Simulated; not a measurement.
# Glassy 71SiO2-29BaO (mol %) (65 atoms) in motion

Aim: follow glassy 71SiO2-29BaO (mol %) (65 atoms) for a short time with forces from DFT, then look at structure and electrons in the last frame.

Method: Kohn-Sham DFT, PBE, PAW (set soft_2), plane waves.

## 1. The structure

The cell holds 65 atoms: 17 Si, 7 Ba and 41 O. Cell: a = 10.034 Å, b = 10.034 Å, c = 10.034 Å, α = 90.0°, β = 90.0°, γ = 90.0°. 65 atoms (17 Si, 7 Ba, 41 O) placed at random at 3.34 g/cm³, melted at 4000 K for 10 ps at fixed volume with the Morse and Coulomb pair potential with partial charges (Pedone, Malavasi, Menziani, Cormack and Segre, J. Phys. Chem. B 110, 11780 (2006)). Quenched from 4000 K to 300 K at 100 K/ps and fixed volume, held 10 ps at zero pressure.

Limits known from the start: The quench rate of 100 K/ps is orders of magnitude faster than experiment, which tends to freeze in extra defects. The starting topology of bonds comes from the classical model. The Brillouin zone is sampled at Γ only, in a cell whose shortest periodic width is 10 Å. The levels lack spin–orbit coupling, which is large for the heavy elements here.

## 2. Dynamics at 900 K

A Langevin thermostat couples each atom to a heat bath, at the price of damped dynamics. The time step is 1.0 fs.

File input.yaml:

```yaml
crystal:
  lattice:
    - [10.03371, 0.0, 0.0]
    - [0.0, 10.03371, 0.0]
    - [0.0, 0.0, 10.03371]
  atoms:
    - { symbol: Si, position: [0.11357, 0.99035, 0.42734] }
    - { symbol: Si, position: [0.4902, 0.21022, 0.30384] }
    - { symbol: Si, position: [0.25095, 0.2477, 0.52964] }
    - { symbol: Si, position: [0.0467, 0.48182, 0.54924] }
    - { symbol: Si, position: [0.54821, 0.71713, 0.21064] }
    - { symbol: Si, position: [0.96962, 0.06284, 0.90884] }
    - { symbol: Si, position: [0.91392, 0.34984, 0.3108] }
    - { symbol: Si, position: [0.28025, 0.8308, 0.6367] }
    - { symbol: Si, position: [0.33618, 0.2511, 0.05704] }
    - { symbol: Si, position: [0.71901, 0.49058, 0.10124] }
    - { symbol: Si, position: [0.70752, 0.21737, 0.95245] }
    - { symbol: Si, position: [0.30381, 0.75517, 0.03465] }
    - { symbol: Si, position: [0.16739, 0.01213, 0.12585] }
    - { symbol: Si, position: [0.54347, 0.6739, 0.53184] }
    - { symbol: Si, position: [0.8237, 0.05501, 0.40665] }
    - { symbol: Si, position: [0.27685, 0.10702, 0.79791] }
    - { symbol: Si, position: [0.63683, 0.99748, 0.17784] }
    - { symbol: Ba, position: [0.94289, 0.72832, 0.25714] }
    - { symbol: Ba, position: [0.34876, 0.48686, 0.78065] }
    - { symbol: Ba, position: [0.60452, 0.93869, 0.76737] }
    - { symbol: Ba, position: [0.70333, 0.34309, 0.58931] }
    - { symbol: Ba, position: [0.29533, 0.51108, 0.29004] }
    - { symbol: Ba, position: [0.04212, 0.45576, 0.97876] }
    - { symbol: Ba, position: [0.91591, 0.73325, 0.72655] }
    - { symbol: O, position: [0.73105, 0.06742, 0.536] }
    - { symbol: O, position: [0.26638, 0.91969, 0.03454] }
    - { symbol: O, position: [0.19863, 0.73442, 0.71687] }
    - { symbol: O, position: [0.86822, 0.18849, 0.93292] }
    - { symbol: O, position: [0.61152, 0.85281, 0.13558] }
    - { symbol: O, position: [0.88153, 0.95908, 0.83365] }
    - { symbol: O, position: [0.65951, 0.09836, 0.05295] }
    - { symbol: O, position: [0.01437, 0.47569, 0.705] }
    - { symbol: O, position: [0.92657, 0.4098, 0.46817] }
    - { symbol: O, position: [0.28986, 0.21636, 0.67806] }
    - { symbol: O, position: [0.61182, 0.28652, 0.36149] }
    - { symbol: O, position: [0.05667, 0.62325, 0.47693] }
    - { symbol: O, position: [0.41554, 0.77459, 0.58211] }
    - { symbol: O, position: [0.4002, 0.70326, 0.92606] }
    - { symbol: O, position: [0.64644, 0.22652, 0.81043] }
    - { symbol: O, position: [0.15943, 0.69892, 0.06104] }
    - { symbol: O, position: [0.36806, 0.23664, 0.42084] }
    - { symbol: O, position: [0.20363, 0.90507, 0.52274] }
    - { symbol: O, position: [0.51704, 0.05796, 0.27053] }
    - { symbol: O, position: [0.5984, 0.5838, 0.15404] }
    - { symbol: O, position: [0.80131, 0.5812, 0.00276] }
    - { symbol: O, position: [0.15414, 0.9646, 0.27634] }
    - { symbol: O, position: [0.0544, 0.37624, 0.25085] }
    - { symbol: O, position: [0.28756, 0.40001, 0.02146] }
    - { symbol: O, position: [0.12395, 0.10637, 0.84477] }
    - { symbol: O, position: [0.17681, 0.38871, 0.52842] }
    - { symbol: O, position: [0.57809, 0.71881, 0.36979] }
    - { symbol: O, position: [0.38654, 0.73058, 0.1851] }
    - { symbol: O, position: [0.44554, 0.27381, 0.17185] }
    - { symbol: O, position: [0.32642, 0.96804, 0.74277] }
    - { symbol: O, position: [0.95514, 0.96452, 0.4426] }
    - { symbol: O, position: [0.02307, 0.00619, 0.05228] }
    - { symbol: O, position: [0.47524, 0.53488, 0.53714] }
    - { symbol: O, position: [0.87687, 0.19634, 0.34269] }
    - { symbol: O, position: [0.36521, 0.17315, 0.9147] }
    - { symbol: O, position: [0.82124, 0.45128, 0.21825] }
    - { symbol: O, position: [0.22248, 0.1579, 0.12429] }
    - { symbol: O, position: [0.75756, 0.98416, 0.28035] }
    - { symbol: O, position: [0.14666, 0.14254, 0.4852] }
    - { symbol: O, position: [0.67479, 0.35781, 0.03018] }
    - { symbol: O, position: [0.67314, 0.687, 0.62028] }
kpoints:
  mp_grid: { grid: [1, 1, 1] }
hamiltonian:
  xc: pbe
scf:
  occupations: { method: fermi_dirac, width: 0.025 }
output:
  forces: true
md:
  timestep: 1.0
  n_steps: 400
  ensemble: nvt_langevin
  temperature: 900
  initial_velocities: maxwell_boltzmann
  seed: 559
```

On the command line:

```
> dft run input.yaml --threads 4 --pin off --max-ram 8192MiB --backend cpu --events-out ev --progress --plain --runs-dir out
```

Numbers of over 12 decimals in the logs are rounded to 6 here.

The log of the run:

```text
Warning: md: disabling space-group detection — thermal motion breaks the input geometry's symmetry, so no spatial operation reduces the k-mesh or symmetrises the density; time reversal is kept, so that k and −k are solved as one point where they differ and the mesh holds both, and exact exchange and, on two spinor components, a DFT+U term hold to it where the run has them: [...]
Engine: dft, aarch64-unknown-linux-gnu
Pseudopotentials: kind: paw
Pseudopotential: Si, paw, valence charge 4, recommended cutoff 420 eV (normal), Si.paw
Pseudopotential: Ba, paw, valence charge 10, recommended cutoff 420 eV (normal), Ba.paw
Pseudopotential: O, paw, valence charge 6, recommended cutoff 420 eV (normal), O.paw
Functional definition: PBE
  parameter kappa = 0.804
  parameter beta = 0.066725
  exchange = pbe_x(kappa = kappa, mu = beta*pi^2/3)
  correlation = pbe_c(beta = beta)
Crystal: 65 atoms, lattice volume = 1010.147 Å³
Basis set: ecut = 420 eV, 19837 PW (Γ), exchange–correlation on 144×144×144 points (8 copies of the dense FFT grid, shifted against one another)
Bands: 257, of which v1, the nominal top of the filled ones, is band 192 counted from 1 (191 counted from 0)
Symmetry: 1 space group operations
k-points: 1
Non-local potential: Si, projectors of the file, l = 0: 2, l = 1: 2, l = 2: 2
Non-local potential: Ba, projectors of the file, l = 0: 3, l = 1: 2, l = 2: 2, l = 3: 2
Non-local potential: O, projectors of the file, l = 0: 2, l = 1: 2, l = 2: 1
PAW form: soft (Blöchl's): semilocal exchange-correlation on the pseudo side does not see the compensation charge
PAW one-centre angular grid: Si, 110 points (default); XC on 64 Gauss nodes
PAW one-centre angular grid: Ba, 194 points (default); XC on 64 Gauss nodes
PAW one-centre angular grid: O, 110 points (default); XC on 64 Gauss nodes
Initial density: superposition of atomic densities (neutral atoms: chi_scale 0, normalization atom), corrected by the library's trained network
Initial wavefunctions: pseudopotential atomic-orbital guess
Functional: x = pbe(κ = 0.804, μ = 0.219515), c = pbe(β = 0.066725)
SCF iter   1: F=—  HF=-75795.031848 eV  |F-HF|=—  |Δ(HF+E_count)|=         —  Δρ=1.96e-3  dr2=3.72e-2  ethr=1.77e-3  ⟨swp⟩=7.0  Hψ=1322  notcnv=0  defer=39
preconditioner: auto → Resta (q_TF=auto, 2.322 Å⁻¹)  ε∞=3.3  [insulator: Δε(μ)=3.645 eV  Ē_g=14.663 eV  σ=0.025 eV  W_gap=1.00  n_scr=202 (ndim 8)  ℏωp=22.5 eV  f_vac=0.122  D(μ)=0.00/eV (n_scr^D=0)  ε∞_Penn≈3.3]
SCF iter   2: F=—  HF=-75795.037611 eV  |F-HF|=—  |Δ(HF+E_count)|=   5.76e-3  Δρ=1.01e-3  dr2=8.83e-3  ethr=9.70e-6  ⟨swp⟩=2.0  Hψ=492  notcnv=0  defer=60
SCF iter   3: F=—  HF=-75795.041220 eV  |F-HF|=—  |Δ(HF+E_count)|=   3.61e-3  Δρ=4.45e-4  dr2=2.37e-3  ethr=2.30e-6  ⟨swp⟩=2.0  Hψ=359  notcnv=0  defer=60
SCF iter   4: F=—  HF=-75795.041567 eV  |F-HF|=—  |Δ(HF+E_count)|=   3.47e-4  Δρ=1.21e-4  dr2=1.83e-4  ethr=6.16e-7  ⟨swp⟩=2.0  Hψ=355  notcnv=0  defer=60
SCF iter   5: F=—  HF=-75795.041635 eV  |F-HF|=—  |Δ(HF+E_count)|=   6.82e-5  Δρ=8.01e-5  dr2=5.78e-5  ethr=4.77e-8  ⟨swp⟩=2.0  Hψ=355  notcnv=0  defer=60
SCF iter   6: F=—  HF=-75795.043090 eV  |F-HF|=—  |Δ(HF+E_count)|=   1.45e-3  Δρ=1.96e-5  dr2=4.07e-6  ethr=1.51e-8  ⟨swp⟩=2.0  Hψ=438  notcnv=0  defer=60
SCF iter   7: F=—  HF=-75795.043092 eV  |F-HF|=—  |Δ(HF+E_count)|=   2.54e-6  Δρ=8.80e-6  dr2=7.90e-7  ethr=1.06e-9  ⟨swp⟩=2.0  Hψ=350  notcnv=0  defer=60
SCF iter   8: F=—  HF=-75795.043093 eV  |F-HF|=—  |Δ(HF+E_count)|=   6.58e-7  Δρ=6.47e-6  dr2=3.58e-7  ethr=2.06e-10  ⟨swp⟩=2.0  Hψ=355  notcnv=0  defer=60
SCF iter   9: F=-75795.043093 eV  HF=-75795.043093 eV  |F-HF|=1.86e-8  |Δ(HF+E_count)|=   1.26e-8  Δρ=1.29e-6  dr2=1.73e-8  ethr=1.69e-11  ⟨swp⟩=3.0  Hψ=837  notcnv=0
SCF 1 converged in 9 iterations: F = -75795.043093 eV  dr2 = 1.73e-8
  greatest PAW one-centre occupation: 0.955 electrons in one spin orbital (limit 2), on the Ba atom at site 20 (counted from 0), in its partial waves of l = 0
md step     0: t =     0.00 fs  T =   886.2 K  F+E_penalty+E_count = -75795.04309297 eV  E_kin = 7.445376 eV  (9 SCF iters)
[... from here on, the SCF cycles and remarks between the steps are left out ...]
md step     1: t =     1.00 fs  T =   880.8 K  F+E_penalty+E_count = -75795.10172222 eV  E_kin = 7.400004 eV  (8 SCF iters)
md step     2: t =     2.00 fs  T =   886.9 K  F+E_penalty+E_count = -75795.09657991 eV  E_kin = 7.451887 eV  (8 SCF iters)
md step     3: t =     3.00 fs  T =   886.7 K  F+E_penalty+E_count = -75795.04310735 eV  E_kin = 7.450373 eV  (9 SCF iters)
md step     4: t =     4.00 fs  T =   888.3 K  F+E_penalty+E_count = -75794.96900401 eV  E_kin = 7.463794 eV  (9 SCF iters)
md step     5: t =     5.00 fs  T =   903.6 K  F+E_penalty+E_count = -75794.87995121 eV  E_kin = 7.592068 eV  (7 SCF iters)
md step     6: t =     6.00 fs  T =   896.6 K  F+E_penalty+E_count = -75794.79142893 eV  E_kin = 7.533420 eV  (6 SCF iters)
md step     7: t =     7.00 fs  T =   896.9 K  F+E_penalty+E_count = -75794.72567585 eV  E_kin = 7.535388 eV  (6 SCF iters)
md step     8: t =     8.00 fs  T =   916.8 K  F+E_penalty+E_count = -75794.69076944 eV  E_kin = 7.702649 eV  (7 SCF iters)
md step     9: t =     9.00 fs  T =   921.2 K  F+E_penalty+E_count = -75794.68558583 eV  E_kin = 7.739956 eV  (7 SCF iters)
md step    10: t =    10.00 fs  T =   912.2 K  F+E_penalty+E_count = -75794.69360015 eV  E_kin = 7.664521 eV  (8 SCF iters)
md step    11: t =    11.00 fs  T =   928.0 K  F+E_penalty+E_count = -75794.70351145 eV  E_kin = 7.796885 eV  (7 SCF iters)
md step    12: t =    12.00 fs  T =   953.3 K  F+E_penalty+E_count = -75794.71584630 eV  E_kin = 8.009213 eV  (6 SCF iters)
md step    13: t =    13.00 fs  T =   946.9 K  F+E_penalty+E_count = -75794.73356682 eV  E_kin = 7.956036 eV  (6 SCF iters)
md step    14: t =    14.00 fs  T =   925.0 K  F+E_penalty+E_count = -75794.77633183 eV  E_kin = 7.772088 eV  (7 SCF iters)
md step    15: t =    15.00 fs  T =   900.5 K  F+E_penalty+E_count = -75794.83652439 eV  E_kin = 7.566241 eV  (6 SCF iters)
md step    16: t =    16.00 fs  T =   911.2 K  F+E_penalty+E_count = -75794.91261593 eV  E_kin = 7.655782 eV  (6 SCF iters)
md step    17: t =    17.00 fs  T =   917.0 K  F+E_penalty+E_count = -75794.98894498 eV  E_kin = 7.704435 eV  (6 SCF iters)
md step    18: t =    18.00 fs  T =   931.1 K  F+E_penalty+E_count = -75795.03821653 eV  E_kin = 7.823083 eV  (6 SCF iters)
md step    19: t =    19.00 fs  T =   923.9 K  F+E_penalty+E_count = -75795.05074341 eV  E_kin = 7.762453 eV  (7 SCF iters)
md step    20: t =    20.00 fs  T =   919.2 K  F+E_penalty+E_count = -75795.01807208 eV  E_kin = 7.722927 eV  (9 SCF iters)
md step    21: t =    21.00 fs  T =   898.3 K  F+E_penalty+E_count = -75794.94560160 eV  E_kin = 7.547024 eV  (7 SCF iters)
md step    22: t =    22.00 fs  T =   888.9 K  F+E_penalty+E_count = -75794.83220753 eV  E_kin = 7.468679 eV  (6 SCF iters)
md step    23: t =    23.00 fs  T =   868.6 K  F+E_penalty+E_count = -75794.66827688 eV  E_kin = 7.298262 eV  (7 SCF iters)
[...]
md step   393: t =   393.00 fs  T =   798.2 K  F+E_penalty+E_count = -75793.37517897 eV  E_kin = 6.706537 eV  (7 SCF iters)
md step   394: t =   394.00 fs  T =   805.8 K  F+E_penalty+E_count = -75793.51356505 eV  E_kin = 6.770527 eV  (7 SCF iters)
md step   395: t =   395.00 fs  T =   817.9 K  F+E_penalty+E_count = -75793.67440542 eV  E_kin = 6.872161 eV  (6 SCF iters)
md step   396: t =   396.00 fs  T =   832.4 K  F+E_penalty+E_count = -75793.85649334 eV  E_kin = 6.993600 eV  (7 SCF iters)
md step   397: t =   397.00 fs  T =   856.9 K  F+E_penalty+E_count = -75794.03650380 eV  E_kin = 7.199663 eV  (6 SCF iters)
md step   398: t =   398.00 fs  T =   863.9 K  F+E_penalty+E_count = -75794.19080706 eV  E_kin = 7.258633 eV  (6 SCF iters)
md step   399: t =   399.00 fs  T =   883.0 K  F+E_penalty+E_count = -75794.28575249 eV  E_kin = 7.419088 eV  (6 SCF iters)
md step   400: t =   400.00 fs  T =   850.3 K  F+E_penalty+E_count = -75794.31118872 eV  E_kin = 7.144081 eV  (8 SCF iters)
SCF converged after 8 iterations
Free energy (F): -75794.311189 eV
Harris-Foulkes:  -75794.311189 eV  (|F-HF|=4.39e-8)
Internal energy: -75794.311189 eV  (E = F + TS)
E sigma→0 (E₀):  -75794.311189 eV
Fermi energy:    6.330439 eV
--- Per-component energies (eV) ---
  E_band       = -1431.069344
  E_kinetic    = 9236.793279
  E_local      = -24069.508382  (includes V_loc(G=0)·N_el)
  E_nonlocal   = 2773.629792
  E_hartree    = 9037.545773
  E_xc         = -5181.266910
  E_vxc        = -5659.159552  (∫ρ·V_xc dr)
  E_paw        = -51805.605384  (= ΣΔE_a)
  E_vpaw       = -1788.020168  (= ΣTr[D̂ρ^β])
  E_aug_tail   = 0.103235  (compensation charges beyond the density's cutoff)
  E_ewald      = -15786.002591
  E_smearing   = -0.000000  (= −TS)
  E_closure    = -0.000000  (closes the sum)
  Σ components = -75794.311189   (vs F -75794.311189, Δ=0.00e0)
--- Forces (eV/Å), atoms counted from 1 ---
  atom   1  Si     0.75158932     1.67638746     0.76299476
  atom   2  Si    -0.92168668    -0.32962982     0.25200137
  atom   3  Si    -0.43186698     2.65458998    -2.00631083
  atom   4  Si    -1.39514890    -1.76751203     1.84483174
  atom   5  Si    -1.69184603    -0.48630079    -0.35554965
  atom   6  Si     0.28443774    -2.70193845     0.27403351
  atom   7  Si     1.96921974    -1.10265915     2.18966385
  atom   8  Si    -1.42684466     2.49090955     0.64989033
  atom   9  Si    -0.61894440     1.13697208    -0.25321638
  atom  10  Si     2.18963281    -0.02108391     0.35844766
  atom  11  Si    -0.58780740    -0.98655669     1.12935974
  atom  12  Si    -0.72756032     1.77886955    -1.59300349
  atom  13  Si     0.08994909    -0.19856129    -3.14280471
  atom  14  Si     1.34122823    -0.03092008    -1.07492666
[...]
atom  64  O     -1.72146668    -0.33432339     0.26339097
  atom  65  O     -0.28241272    -1.40028457     0.26899974
  max |Σ_I F_I| component: 6.33e-5 eV/Å
--- MD trajectory: 400 steps, t = 0.0 → 400.0 fs ---
  final state: T = 850.3 K   F+E_penalty+E_count = -75794.31118872 eV   E_kin = 7.144081 eV
```

Wall time 55 min (4 threads of Arm Neoverse N1, shared host); peak memory 1.2 GiB.

The program notes that it switched symmetry off.

The trajectory, sampled:

```
time (fs)  T (K)  potential (meV/atom)
      0.0    886                   0.0
     27.0    789                  19.6
     53.0    913                  -0.7
     80.0    920                   5.5
    107.0    736                  34.8
    133.0    866                  11.8
    160.0    922                  20.2
    187.0    947                  13.5
    213.0    844                  34.0
    240.0    987                   2.3
    267.0    883                  23.6
    293.0    973                  14.9
    320.0    888                   7.9
    347.0    865                   8.2
    373.0   1063                  -5.3
    400.0    850                  11.3
```

Mean square displacement from the first frame to the last: Si 0.069 Å², Ba 0.16 Å², O 0.16 Å².

The mean square displacement by time lag:

| time lag (fs) | Ba (Å²) | O (Å²) | Si (Å²) |
| --- | --- | --- | --- |
| 1.0 | 1.6e-5 | 1.3e-4 | 8.4e-5 |
| 9.0 | 0.00123 | 0.00990 | 0.00607 |
| 17.0 | 0.00427 | 0.0291 | 0.0171 |
| 25.0 | 0.00890 | 0.0501 | 0.0272 |
| 34.0 | 0.0157 | 0.0724 | 0.0356 |
| 42.0 | 0.0230 | 0.0907 | 0.0416 |
| 50.0 | 0.0311 | 0.106 | 0.0475 |
| 59.0 | 0.0411 | 0.119 | 0.0541 |
| 67.0 | 0.0505 | 0.129 | 0.0600 |
| 75.0 | 0.0604 | 0.140 | 0.0662 |
| 83.0 | 0.0705 | 0.153 | 0.0719 |
| 92.0 | 0.0821 | 0.166 | 0.0776 |
| 100.0 | 0.0924 | 0.175 | 0.0825 |
| 108.0 | 0.103 | 0.184 | 0.0876 |
| 117.0 | 0.114 | 0.192 | 0.0923 |
| 125.0 | 0.124 | 0.196 | 0.0945 |
| 133.0 | 0.133 | 0.197 | 0.0950 |
| 141.0 | 0.143 | 0.198 | 0.0952 |
| 150.0 | 0.153 | 0.197 | 0.0963 |
| 158.0 | 0.162 | 0.197 | 0.0975 |
| 166.0 | 0.171 | 0.196 | 0.0978 |
| 175.0 | 0.181 | 0.196 | 0.0970 |
| 183.0 | 0.190 | 0.196 | 0.0960 |
| 191.0 | 0.198 | 0.195 | 0.0953 |
| 200.0 | 0.206 | 0.196 | 0.0953 |

Over the second half of 400 fs the temperature averages 921 K with swings of 72 K r.m.s. From first frame to last Ba has the largest mean square displacement, 0.16 Å² at the end; the farthest move is 0.79 Å. The count of bonds goes from 114 in the first frame to 114 in the last, by one set of cutoffs: 4 pairs passed out of them and 4 came within. The run spans 0.40 ps, too short for its means to be equilibrium values.

## 3. Distances and neighbours late in the run

The g(r) is a mean over the second half; what follows it is taken at the last frame.

Density 3.44 g/cm³, 15.54 Å³ an atom.

Mean of 14 frames. Pair distribution functions g(r), in bins of 0.2 Å:

```
r (Å)  total   O-O   O-Si  O-Ba  Si-Si  Si-Ba  Ba-Ba
 1.40   0.03  0.00   0.08  0.00   0.00   0.00   0.00
 1.60   3.78  0.00  11.45  0.00   0.00   0.00   0.00
 1.80   0.96  0.00   2.91  0.00   0.00   0.00   0.00
 2.00   0.00  0.00   0.00  0.00   0.00   0.00   0.00
 2.20   0.01  0.01   0.00  0.04   0.00   0.00   0.00
 2.40   0.37  0.52   0.00  1.18   0.00   0.00   0.00
 2.60   1.79  3.61   0.00  2.58   0.00   0.00   0.00
 2.80   1.40  2.62   0.02  2.27   0.71   0.00   0.00
 3.00   0.83  0.76   0.20  1.27   4.15   0.15   0.00
 3.20   0.75  0.70   0.54  0.71   2.55   0.51   0.00
 3.40   0.89  0.76   1.06  0.75   0.53   1.84   0.00
 3.60   1.02  0.77   1.35  0.70   0.21   2.84   0.35
 3.80   1.01  0.70   1.39  0.74   0.22   2.61   0.80
 4.00   1.06  0.69   1.50  0.74   0.50   2.04   2.99
 4.20   1.19  0.72   1.81  0.95   1.02   1.25   3.63
 4.40   0.98  0.80   1.27  0.98   1.00   0.57   0.98
 4.60   0.88  0.97   0.73  1.21   0.95   0.27   0.55
 4.80   1.04  1.34   0.64  1.19   1.07   0.75   0.90
```

Bonds by pair of elements; cutoffs follow the first minimum of g(r), held within bounds set by covalent radii, and pairs that aren't listed don't count as bonded:

```csv
pair A-B,cutoff (Å),bonds,mean length (Å),spread (Å),shortest (Å),B about A,A about B
O-Si,2.16,68,1.65,0.062,1.54,1.66,4
O-Ba,3.33,46,2.80,0.264,2.29,1.12,6.57
```

How many atoms have how many bonded neighbours:

```
element  mean   2   3   4  5  6  7
     Ba  6.57   0   0   0  1  1  5
      O  2.78  14  22   5  0  0  0
     Si     4   0   0  17  0  0  0
```

Bond angles (no mean is given where the spread exceeds 20°):

```csv
angle,count,mean (°),spread (°)
O-Ba-O,130,-,-
O-Si-O,102,109,7.8
Ba-O-Si,64,110,19.2
Si-O-Si,27,141,18.4
Ba-O-Ba,19,106,17.4
```

Oxygen atoms by the number of network formers (Si, P, Ge, B, Al, As, Ga) bound to them:

```
network formers bound to O  O atoms  per cent
                         0        0         0
                         1       14      34.1
                         2       27      65.9
```

Network units: each former by its oxygen neighbours and how many of them bridge to another former:

| former | O neighbours | bridging O | atoms |
| --- | --- | --- | --- |
| Si | 4 | 2 | 3 |
| Si | 4 | 3 | 8 |
| Si | 4 | 4 | 6 |

Bond length by coordination (bonds to H left out):

| element | coordination | atoms | mean bond length (Å) |
| --- | --- | --- | --- |
| Ba | 5 | 1 | 2.59 |
| Ba | 6 | 1 | 2.61 |
| Ba | 7 | 5 | 2.87 |
| O | 2 | 14 | 1.71 |
| O | 3 | 22 | 2.20 |
| O | 4 | 5 | 2.40 |

Rings of the network by King's shortest-path rule, up to 12 atoms, one path for each pair of neighbours; H, halogens, alkali and alkaline-earth atoms are left out, and the last column divides by all other atoms, bonded or not:

| ring size (atoms) | rings | per network atom |
| --- | --- | --- |
| 8 | 2 | 0.034 |
| 10 | 3 | 0.052 |
| 12 | 3 | 0.052 |

First main peaks of g(r), for some of the pairs, lie near 2.7 Å (O-O), 1.6 Å (O-Si), 2.7 Å (O-Ba) and 3.0 Å (Si-Si). By these cutoffs 71 % of Ba atoms have 7, 54 % of O atoms have 3 and all Si atoms have 4 bonded neighbours. 66 % of the oxygens bridge two formers (Si) and 34 % are non-bridging. The commonest Si unit has 4 oxygens, 3 of them shared with other formers (8 of 17 atoms). Rings of 10 and 12 atoms are the most common (38 % each of those counted); sizes run from 8 to 12, where the search stops.

[end of part 1 of 2]

[Logs are printed without paths, hosts, clocks, repeated set-up lines and the standing remarks that a program may print on its own settings, such as how far it seeks lower states.]

[Hosts, paths, dates, database ids (printed as entryN), source tags and the programs' standing remarks are cut or masked in the printed files.]
